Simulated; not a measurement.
# Angle-resolved view of monolayer EuI2, part 3 of 4

Wanted: the bands by layer, the work function or ionisation potential, and valence spectra of monolayer EuI2.

DFT, PBEsol+U, plane-wave PAW, default files, scalar-relativistic (the session's first sound run).

So far, gap on the k-mesh (eV): step 3 (relaxation) 3.30.

## (4) Layer-resolved bands, DOS and potential (continued)

Sums over each group's atoms; left-over states aren't shared out by site. Site centres, by row:

```csv
group,element,shell,occupied states,centre of occupied part (eV),centre up to the window's top (eV)
layer 1,I,5s,3.768,-11.11,-10.87
layer 1,I,5p,10.69,-1.438,-1.31
layer 2,Eu,6s,0.4273,-4.654,-0.2687
layer 2,Eu,5p,5.889,-16.99,-16.99
layer 2,Eu,5d,1.062,-2.883,2.409
layer 2,Eu,4f,6.989,-0.607,-0.6026
layer 3,Eu,6s,0.4273,-4.654,-0.2687
layer 3,Eu,5p,5.889,-16.99,-16.99
layer 3,Eu,5d,1.062,-2.883,2.409
layer 3,Eu,4f,6.989,-0.607,-0.6026
other layers,I,5s,3.768,-11.11,-10.87
other layers,I,5p,10.69,-1.438,-1.31
```

The spectra weight each projected shell by its atomic cross section (Dirac–Hartree–Slater) and angular factor, for unpolarised light with the analyser at 45° from the beam. Broadening, on top of any smearing of the DOS itself: a Gaussian of 0.35 eV and a Lorentzian of 0.05 eV plus 0.03 times the binding energy (full widths), Fermi edge at 300 K. Each atom is damped by exp[−depth/(λ cos θ)], θ = 0° from the normal, λ from the universal curve. Curves are cut 10 eV under the photon energy, above any shell that the free atom's threshold puts out of reach, or at the lower edge of the window: 10.1 eV at 21.2 eV, 20 eV at 60 eV, 20 eV at 1486.7 eV and 20 eV at 9251.7 eV. A star in tables and legends marks shells that hold the states left over by the projection (0.2 % of the filled ones), a stand-in for orbitals that the files don't project on. Dipole terms alone, which is rough above 3 keV; no background, satellites or final-state effects.

How the area divides among the shells (%):

```csv
shell,21.2 eV,60 eV,1486.7 eV,9251.7 eV
I 5s,0.0,2.7,8.7,21.2
I 5p,82.3,9.4,20.3,28.3
Eu 5p,0.0,15.0,25.6,46.9
Eu 5d,11.5,1.4,1.5,0.7
Eu 4f,6.1,71.5,43.7,2.4
```

Cross sections used, in Mb an electron:

```
shell  21.2 eV  60 eV  1486.7 eV  9251.7 eV
 I 5s        -  0.063     9.6e-4     2.8e-5
 I 5p      1.9  0.062     7.5e-4     1.2e-5
Eu 5p        -   0.22     0.0017     3.8e-5
Eu 5d      2.6   0.12     5.5e-4     2.9e-6
Eu 4f     0.21   0.78     0.0022     1.4e-6
```

Regions along c: top from 9.8 to 14.9 Å, middle from 8.1 to 9.8 Å. The top region's edge passes close to a layer, so the weights are only a guide.

States with weight above 0.08 nearest the zero at X of the zone, within the window kept, -2.8 to 5.1 eV (levels that the program groups as degenerate share a row):

| E (eV) | weight, total | weight, top | weight, middle | spin |
| --- | --- | --- | --- | --- |
| -0.90 | 2.00 | 0.88 | 0.42 | down |
| -0.84 | 2.00 | 0.80 | 0.73 | up |
| -0.63 | 2.00 | 0.61 | 1.29 | up |
| -0.60 | 2.00 | 0.61 | 1.29 | up |
| -0.60 | 2.00 | 0.59 | 1.32 | up |
| -0.57 | 2.00 | 0.62 | 1.29 | up |
| -0.52 | 2.00 | 0.94 | 0.27 | down |
| -0.49 | 2.00 | 0.72 | 1.09 | up |
| -0.34 | 2.00 | 0.67 | 1.04 | up |
| -0.23 | 2.00 | 0.73 | 0.83 | up |

States with weight above 0.08 nearest the zero at Y of the zone, within the window kept, -2.8 to 5.1 eV (levels that the program groups as degenerate share a row):

| E (eV) | weight, total | weight, top | weight, middle | spin |
| --- | --- | --- | --- | --- |
| -0.99 | 2.00 | 0.78 | 0.73 | up |
| -0.87 | 2.00 | 0.96 | 0.19 | down |
| -0.75 | 2.00 | 0.85 | 0.53 | down |
| -0.62 | 2.00 | 0.57 | 1.32 | up |
| -0.61 | 2.00 | 0.60 | 1.27 | up |
| -0.58 | 2.00 | 0.57 | 1.29 | up |
| -0.48 | 2.00 | 0.64 | 1.26 | up |
| -0.48 | 2.00 | 0.65 | 1.19 | up |
| -0.36 | 2.00 | 0.71 | 0.99 | up |
| -0.22 | 2.00 | 0.75 | 0.96 | up |

States with weight above 0.08 nearest the zero at S of the zone, within the window kept, -2.8 to 5.1 eV (levels that the program groups as degenerate share a row):

| E (eV) | weight, total | weight, top | weight, middle | spin |
| --- | --- | --- | --- | --- |
| -1.00 | 2.00 | 0.76 | 0.74 | up |
| -0.95 | 2.00 | 0.88 | 0.42 | down |
| -0.77 | 2.00 | 0.89 | 0.41 | down |
| -0.61 | 2.00 | 0.67 | 1.26 | up |
| -0.60 | 2.00 | 0.54 | 1.36 | up |
| -0.59 | 2.00 | 0.67 | 1.25 | up |
| -0.53 | 2.00 | 0.66 | 1.19 | up |
| -0.51 | 2.00 | 0.56 | 1.30 | up |
| -0.43 | 2.00 | 0.70 | 1.06 | up |
| -0.38 | 2.00 | 0.67 | 1.02 | up |

The largest force component on a free atom is 0.030 eV/Å, so the atoms are at rest for these settings too.

## (5) With spin–orbit coupling

This step: DFT, PBEsol+U, plane-wave PAW, default files, with spin-orbit coupling.

Spin–orbit coupling splits and shifts levels of heavy atoms, so the bands are solved again with spinors.

Contents of input.yaml:

```yaml
crystal:
  lattice:
    - [4.8875, 0.0, 0.0]
    - [0.0, 8.3697, 0.0]
    - [0.0, 0.0, 18.3929139]
  atoms:
    - { symbol: I, position: [0.25, 0.3876567771, 0.5920459964] }
    - { symbol: I, position: [0.25, 0.8630849579, 0.5920262145] }
    - { symbol: Eu, position: [0.75, 0.625258265, 0.5366722966], spin: 7.0, spin_axis: [0, 0, 1] }
    - { symbol: Eu, position: [0.25, 0.125258265, 0.4633277034], spin: 7.0, spin_axis: [0, 0, 1] }
    - { symbol: I, position: [0.75, 0.3630849579, 0.4079737855] }
    - { symbol: I, position: [0.75, 0.8876567771, 0.4079540036] }
magnetization:
  noncollinear: true
  spin_orbit: true
kpoints:
  mp_grid: { grid: [6, 4, 1] }
  band_path:
    path:
      - [0.5, 0.0, 0.0]
      - [0.0, 0.0, 0.0]
      - [0.0, 0.5, 0.0]
      - [0.5, 0.5, 0.0]
      - [0.5, 0.0, 0.0]
    npoints: 15
scf:
  occupations: { method: fermi_dirac, width: 0.02 }
  n_extra_bands: 32
hamiltonian:
  xc: pbesol
  pseudopotentials: { kind: paw_fr }
  hubbard:
    projectors: ortho-atomic
    sites: [{ species: Eu, l: f, u_eff: 6 }]
output:
  forces: true
  write_potential: true
  volumetric_format: []
  fatbands: true
```

Started as:

```
$ dft run input.yaml --threads 8 --pin off --max-ram 20480MiB --backend cpu --events-out ev --progress --plain --runs-dir out
```

Numbers of over 12 decimals in the logs are rounded to 6 here.

The log of the run:

```text
[...]
Crystal: 6 atoms, lattice volume = 752.397 Å³
Basis set: ecut = 420 eV, 14699 PW (Γ), exchange–correlation on 72×120×250 points (8 copies of the dense FFT grid, shifted against one another)
Bands: 134, of which v1, the nominal top of the filled ones, is band 102 counted from 1 (101 counted from 0)
Symmetry: 2 space group operations + 2 with time reversal
[...]
k-points: 18 of 24 (time reversal used)
Projection manifold: j_resolved (fully-relativistic pseudo-atomic orbitals)
[...]
Starting moments: Σ|m| = 14 μB on 2 of 6 sites
[...]
SCF iter   1: F=—  HF=-47093.710193 eV  |F-HF|=—  |Δ(HF+E_count)|=         —  Δρ=1.86e-1  dr2=7.01e0  dr2_m=5.98e1  ethr=3.10e-3  |M|=1.40e1 ∫|m|=1.49e1 μB  |m|>n=1.6e-1 m-floor=1.6e-1 τ_xc=0.0e0 mc-row=1.6e-1  β_m=1.00  ⟨swp⟩=7.7  Hψ=13004  notcnv=0  defer=20
[...]
spin=Noncollinear: Resta preconditioning applied to the charge; magnetization (m_x, m_y, m_z) channels mix plain (no charge-response kernel on spin).
SCF iter   2: F=—  HF=-47079.758315 eV  |F-HF|=—  |Δ(HF+E_count)|=    1.40e1  Δρ=2.40e-2  dr2=1.20e0  dr2_m=9.96e-1  ethr=3.10e-3  |M|=1.40e1 ∫|m|=1.45e1 μB  |m|>n=3.2e-1 m-floor=3.2e-1 τ_xc=7.7e-4 mc-row=3.2e-1 uncertified=25860  β_m=1.00  ⟨swp⟩=4.0  Hψ=5282  notcnv=0  defer=475
[...]
SCF iter  15: F=-47096.871476 eV  HF=-47096.871476 eV  |F-HF|=1.47e-8  |Δ(HF+E_count)|=   1.94e-7  Δρ=1.52e-6  dr2=3.12e-8  dr2_m=1.70e-9  ethr=9.80e-11  |M|=1.39e1 ∫|m|=1.42e1 μB  |m|>n=0.0e0 m-floor=0.0e0 τ_xc=7.6e-4 mc-row=0.0e0 uncertified=8180  ⟨swp⟩=16.4  Hψ=24448  notcnv=0
SCF 1 converged in 15 iterations: F = -47096.871476 eV  dr2 = 3.12e-8
[...]
SCF converged after 15 iterations
Magnetization: |M| = 13.9201 μB,  M = (-0.0000, +0.0000, +13.9201) μB
Absolute magnetization: 14.2254 μB (∫|m|, with the PAW one-centre terms)
  site 0: m = (-0.0000, -0.0001, -0.0296) μB, |m| = 0.0296 μB  (R = 1.33 Å)
  site 1: m = (-0.0000, +0.0001, -0.0296) μB, |m| = 0.0296 μB  (R = 1.33 Å)
  site 2: m = (+0.0000, -0.0000, +6.8999) μB, |m| = 6.8999 μB  (R = 1.33 Å)
  site 3: m = (+0.0000, +0.0000, +6.8999) μB, |m| = 6.8999 μB  (R = 1.33 Å)
  site 4: m = (-0.0000, -0.0001, -0.0296) μB, |m| = 0.0296 μB  (R = 1.33 Å)
  site 5: m = (-0.0000, +0.0001, -0.0296) μB, |m| = 0.0296 μB  (R = 1.33 Å)
Free energy (F): -47096.871476 eV
[...]
Internal energy: -47096.871476 eV  (E = F + TS)
E sigma→0 (E₀):  -47096.871476 eV
Fermi energy:    -0.509405 eV
[...]
--- Hubbard shell moments (per corrected site; Tr N, ν in electrons; μ in μ_B) ---
  shell 0: Tr N=6.9879  μ_S=(+0.0000, -0.0000, +6.9338)  μ_L=(+0.0000, -0.0000, +0.0164)  μ=(+0.0000, -0.0000, +6.9502)  ν=0.1927 along (+0.000, -0.000, +1.000)
  shell 1: Tr N=6.9879  μ_S=(-0.0000, +0.0000, +6.9338)  μ_L=(-0.0000, +0.0000, +0.0164)  μ=(-0.0000, +0.0000, +6.9502)  ν=0.1927 along (-0.000, +0.000, +1.000)
--- Forces (eV/Å), atoms counted from 1 ---
  atom   1  I      0.00000000     0.01021393     0.02766478
  atom   2  I      0.00000000    -0.01303774     0.02857288
  atom   3  Eu     0.00000000     0.00282368     0.02063369
  atom   4  Eu     0.00000000     0.00282368    -0.02063369
  atom   5  I      0.00000000    -0.01303774    -0.02857288
  atom   6  I      0.00000000     0.01021393    -0.02766478
  max |Σ_I F_I| component: 2.49e-7 eV/Å
--- Band table (eV; the first three rows and the last of 18) ---
  k-point 0: bands = [... 98 lower, -2.2419, -2.2229, -2.1283, -2.0409, 1.2024, 1.4270, 1.5642, 1.6087, ... 28 higher]
  k-point 1: bands = [... 98 lower, -2.3792, -2.2729, -2.2236, -2.1500, 1.5024, 1.5986, 1.7006, 1.9372, ... 28 higher]
  k-point 2: bands = [... 98 lower, -2.3649, -2.3649, -2.2355, -2.2355, 1.6104, 1.6104, 2.0435, 2.0435, ... 28 higher]
  k-point 17: bands = [... 98 lower, -2.3979, -2.3979, -2.2518, -2.2518, 1.6121, 1.6121, 2.0801, 2.0801, ... 28 higher]
Occupation matrices written to <dir>
```

Run time: 15 min. Hardware: 8 threads of Arm Neoverse V1, shared host; peak memory 16 GiB; 2 h of CPU time.

Numbers from this step:

| Item | Value |
| --- | --- |
| free energy | -47096.8715 eV |
| Fermi energy | -0.5094 eV |
| magnetization | 13.92 μB |
| absolute magnetization | 14.23 μB |
| symmetry operations | 2 |
| gap on the k-mesh | 3.072 eV |
| gap on the path | 3.067 eV |
| least direct gap on the path | 3.235 eV |
| valence top on path | 0 eV |
| ionisation potential, upper face | 5.905 eV |
| upper vacuum level less the lowest empty level (Kohn–Sham affinity) | 2.834 eV |
| ionisation potential, lower face | 5.905 eV |

The electronic bands at the labelled points (eV, zero at the valence-band maximum; v1 is the highest filled band, c1 the lowest empty one):

| point | v4 | v3 | v2 | v1 |
| --- | --- | --- | --- | --- |
| X | -0.33 | -0.33 | -0.26 | -0.26 |
| 0.53 of the way | -0.26 | -0.26 | -0.19 | -0.09 |
| Γ | -0.20 | -0.18 | -0.09 | 0.00 |
| 0.53 of the way | -0.35 | -0.24 | -0.19 | -0.12 |
| Y | -0.32 | -0.32 | -0.20 | -0.20 |
| 0.47 of the way | -0.37 | -0.37 | -0.24 | -0.24 |
| S | -0.40 | -0.40 | -0.35 | -0.35 |
| 0.53 of the way | -0.37 | -0.37 | -0.33 | -0.32 |
| X | -0.33 | -0.33 | -0.26 | -0.26 |

Side by side:

| quantity | this run | base run | difference |
| --- | --- | --- | --- |
| ionisation potential, upper face (eV) | 5.9054 | 6.0636 | -0.158 |
| upper vacuum level less the lowest empty level (Kohn–Sham affinity) (eV) | 2.8338 | 2.8381 | -0.00430 |
| gap on the k-mesh (eV) | 3.0716 | 3.2255 | -0.154 |

The two runs differ clearly in the gap on the k-mesh: 3.07 eV against 3.23 eV.

## (6) Constant-energy maps

This step: DFT, PBEsol+U, plane-wave PAW, default files, scalar-relativistic.

Analysers record intensity over the zone at fixed energy, so the same weights are taken on a square grid of wave vectors.

Contents of input.yaml:

```yaml
crystal:
  lattice:
    - [4.8875, 0.0, 0.0]
    - [0.0, 8.3697, 0.0]
    - [0.0, 0.0, 18.3929139]
  atoms:
    - { symbol: I, position: [0.25, 0.3876567771, 0.5920459964] }
    - { symbol: I, position: [0.25, 0.8630849579, 0.5920262145] }
    - { symbol: Eu, position: [0.75, 0.625258265, 0.5366722966], spin: 7.0 }
    - { symbol: Eu, position: [0.25, 0.125258265, 0.4633277034], spin: 7.0 }
    - { symbol: I, position: [0.75, 0.3630849579, 0.4079737855] }
    - { symbol: I, position: [0.75, 0.8876567771, 0.4079540036] }
magnetization:
  spin_polarized: true
kpoints:
  mp_grid: { grid: [6, 4, 1] }
scf:
  occupations: { method: fermi_dirac, width: 0.02 }
  n_extra_bands: 16
hamiltonian:
  xc: pbesol
  pseudopotentials: { kind: paw }
  hubbard:
    projectors: ortho-atomic
    sites: [{ species: Eu, l: f, u_eff: 6 }]
output:
  forces: true
  write_potential: true
  volumetric_format: []
  eigenstates:
    kpoints:
      - [0.3800378, -0.0616671, 0.0]
      - [0.4575331, -0.0616671, 0.0]
      - [-0.4649717, -0.0616671, 0.0]
      - [-0.3874764, -0.0616671, 0.0]
      - [-0.3099811, -0.0616671, 0.0]
      - [-0.2324858, -0.0616671, 0.0]
      # [... 73 more points ...]
      - [-0.0774953, 0.0, 0.0]
      - [0.0, 0.0, 0.0]
    e_range: [-3.0, 1.5]
    unfold:
      supercell_matrix: [[1, 0, 0], [0, 1, 0], [0, 0, 1]]
      layers: { axis: 3, edges: [0.190479, 0.440556, 0.532502, 0.532602, 0.80952] }
```

The log of the run:

```text
[...]
Crystal: 6 atoms, lattice volume = 752.397 Å³
Basis set: ecut = 420 eV, 14699 PW (Γ), exchange–correlation on 72×120×250 points (8 copies of the dense FFT grid, shifted against one another)
Bands: 69, of which v1, the nominal top of the filled ones, is band 51 counted from 1 (50 counted from 0)
Symmetry: 4 space group operations
[...]
k-points: 12 of 24 (time reversal used)
[...]
SCF iter   1: F=—  HF=-47062.501429 eV  |F-HF|=—  |Δ(HF+E_count)|=         —  Δρ=2.78e-2 (↑2.78e-2 ↓1.21e-2)  dr2=6.85e0  dr2_m=1.51e0  M=14.000 μB ∫|m|=14.286 μB  β_m=0.30  ethr=3.10e-3  ⟨swp⟩=8.0  Hψ=7645  notcnv=0  defer=8
[...]
SCF iter   6: F=—  HF=-47066.909028 eV  |F-HF|=—  |Δ(HF+E_count)|=   1.69e-3  Δρ=7.66e-5 (↑7.66e-5 ↓6.97e-5)  dr2=3.07e-4  dr2_m=6.44e-7  M=14.000 μB ∫|m|=14.306 μB  β_m=0.71  ethr=9.59e-7  ⟨swp⟩=5.5  Hψ=4035  notcnv=0  defer=5
Bands: 67, of which v1, the nominal top of the filled ones, is band 51 counted from 1 (50 counted from 0)
[...]
SCF iter   6: F=-47066.909033 eV  HF=-47066.909033 eV  |F-HF|=1.10e-7  |Δ(HF+E_count)|=   4.01e-7  Δρ=8.79e-7 (↑8.79e-7 ↓6.99e-7)  dr2=2.18e-8  dr2_m=6.40e-10  M=14.000 μB ∫|m|=14.306 μB  ethr=9.80e-11  ⟨swp⟩=12.5  Hψ=13622  notcnv=0
SCF 1 converged in 6 iterations: F = -47066.909033 eV  dr2 = 2.18e-8
[...]
SCF converged after 12 iterations (6 of them in the search for the orbital order of the open f shells)
Magnetization: 14.0000 μB (58.0000 up, 44.0000 down)
Absolute magnetization: 14.3070 μB (∫|ρ↑−ρ↓|, with the PAW one-centre terms)
[...]
Per-site moments (μB) at R_I (Å): [(-0.029803, 1.332085), (-0.029796, 1.331446), (6.943213, 1.331446), (6.943213, 1.331446), (-0.029796, 1.331446), (-0.029803, 1.332085)]
Free energy (F): -47066.909033 eV
[...]
Internal energy: -47066.909033 eV  (E = F + TS)
E sigma→0 (E₀):  -47066.909033 eV
Fermi energy:    -0.586567 eV
[...]
--- Forces (eV/Å), atoms counted from 1 ---
  atom   1  I     -0.00000000     0.00986286     0.02865300
  atom   2  I      0.00000000    -0.01270783     0.02956746
  atom   3  Eu     0.00000000     0.00284501     0.02463275
  atom   4  Eu     0.00000000     0.00284501    -0.02463275
  atom   5  I      0.00000000    -0.01270783    -0.02956746
  atom   6  I     -0.00000000     0.00986286    -0.02865300
  max |Σ_I F_I| component: 7.40e-8 eV/Å
--- Band table (eV; the first three rows and the last of 24) ---
  k-point 0 ↑: bands = [... 47 lower, -2.7945, -2.7873, -2.7845, -2.7765, -2.6737, -2.6630, -2.5900, -2.4141, ... 12 higher]
  k-point 1 ↑: bands = [... 47 lower, -2.8020, -2.7809, -2.7693, -2.7534, -2.6863, -2.6360, -2.6168, -2.5262, ... 12 higher]
  k-point 2 ↑: bands = [... 47 lower, -2.8098, -2.7810, -2.7810, -2.6819, -2.6819, -2.6812, -2.6812, -2.5542, ... 12 higher]
  k-point 11 ↓: bands = [... 47 lower, 2.4322, 3.4552, 3.4552, 3.6741, 3.6741, 3.7910, 3.7910, 4.4066, ... 12 higher]
Occupation matrices written to <dir>
```

Run time: 3.7 min. Hardware: 8 threads; peak memory 6.6 GiB; 29 min of CPU time.

This step gave:

| Property | Result |
| --- | --- |
| free energy | -47066.9090 eV |
| Fermi energy | -0.5866 eV |
| magnetization | 14.00 μB |
| absolute magnetization | 14.31 μB |
| symmetry operations | 4 |
| gap on the k-mesh | 3.226 eV |
| ionisation potential, upper face | 6.064 eV |
| upper vacuum level less the lowest empty level (Kohn–Sham affinity) | 2.838 eV |
| ionisation potential, lower face | 6.064 eV |

A(k, E = -0.30 eV), top over kx and ky. Zero: valence-band maximum; centre [0, 0, 0]; axes [1, 0, 0], [0, 1, 0].

Ten even steps from '_' (4.14 eV⁻¹) to '@' (5.50 eV⁻¹):
```
%%####%%@@@@%%%%%%%%%%@@@@%%####%%
%%####%%@@@@%%%%%%%%%%@@@@%%####%%
**++==**####**********####**==++**
::....::----==========----::....::
________....::--==--::....________
..____..::::----==----::::..____..
==----==++++++++++++++++++==----==
%%****%%@@%%####**####%%@@%%****%%
@@####%%@@@@@@%%%%%%@@@@@@%%####@@
%%****%%@@%%####**####%%@@%%****%%
==----==++++++++++++++++++==----==
..____..::::----==----::::..____..
________....::--==--::....________
::....::----==========----::....::
**++==**####**********####**==++**
%%####%%@@@@%%%%%%%%%%@@@@%%####%%
%%####%%@@@@%%%%%%%%%%@@@@%%####%%
```
Columns: kx (Å⁻¹) from -0.797 to 0.797; rows upwards: ky (Å⁻¹) from -0.797 to 0.797.

A(k, E = -0.80 eV), top over kx and ky. Zero: valence-band maximum; centre [0, 0, 0]; axes [1, 0, 0], [0, 1, 0].

Ten even steps from '0' (5.56 eV⁻¹) to '9' (7.32 eV⁻¹):
```
67764223332246776
67764233333246776
79986556665568997
57754457875445775
13310014541001331
24531125652113542
89986679997668998
68864334443346886
67763223332236776
68864334443346886
89986679997668998
24531125652113542
13310014541001331
57754457875445775
79986556665568997
67764233333246776
67764223332246776
```
Columns: kx (Å⁻¹) from -0.797 to 0.797; rows upwards: ky (Å⁻¹) from -0.797 to 0.797.

Levels are drawn here with a half width of 0.2 eV, so heights of A(k,E) don't compare between steps with other widths.

In the map at -0.30 eV the intensity peaks 0.40 Å⁻¹ from the map's centre (the map runs past the first zone), and 100 % of the points pass 30 % of that peak; the grid step of 0.10 Å⁻¹ is coarse against sharp contours.

[end of part 3 of 4]

[Logs are printed without paths, hosts, clocks, repeated set-up lines and the standing remarks that a program may print on its own settings, such as how far it seeks lower states.]

[Hosts, paths, dates, database ids (printed as entryN), source tags and the programs' standing remarks are cut or masked in the printed files.]

[Maps of the electrostatic potential energy from the program leave out the sawtooth potential of an applied field or a dipole correction, so their vacuum need not be flat; work functions include it.]
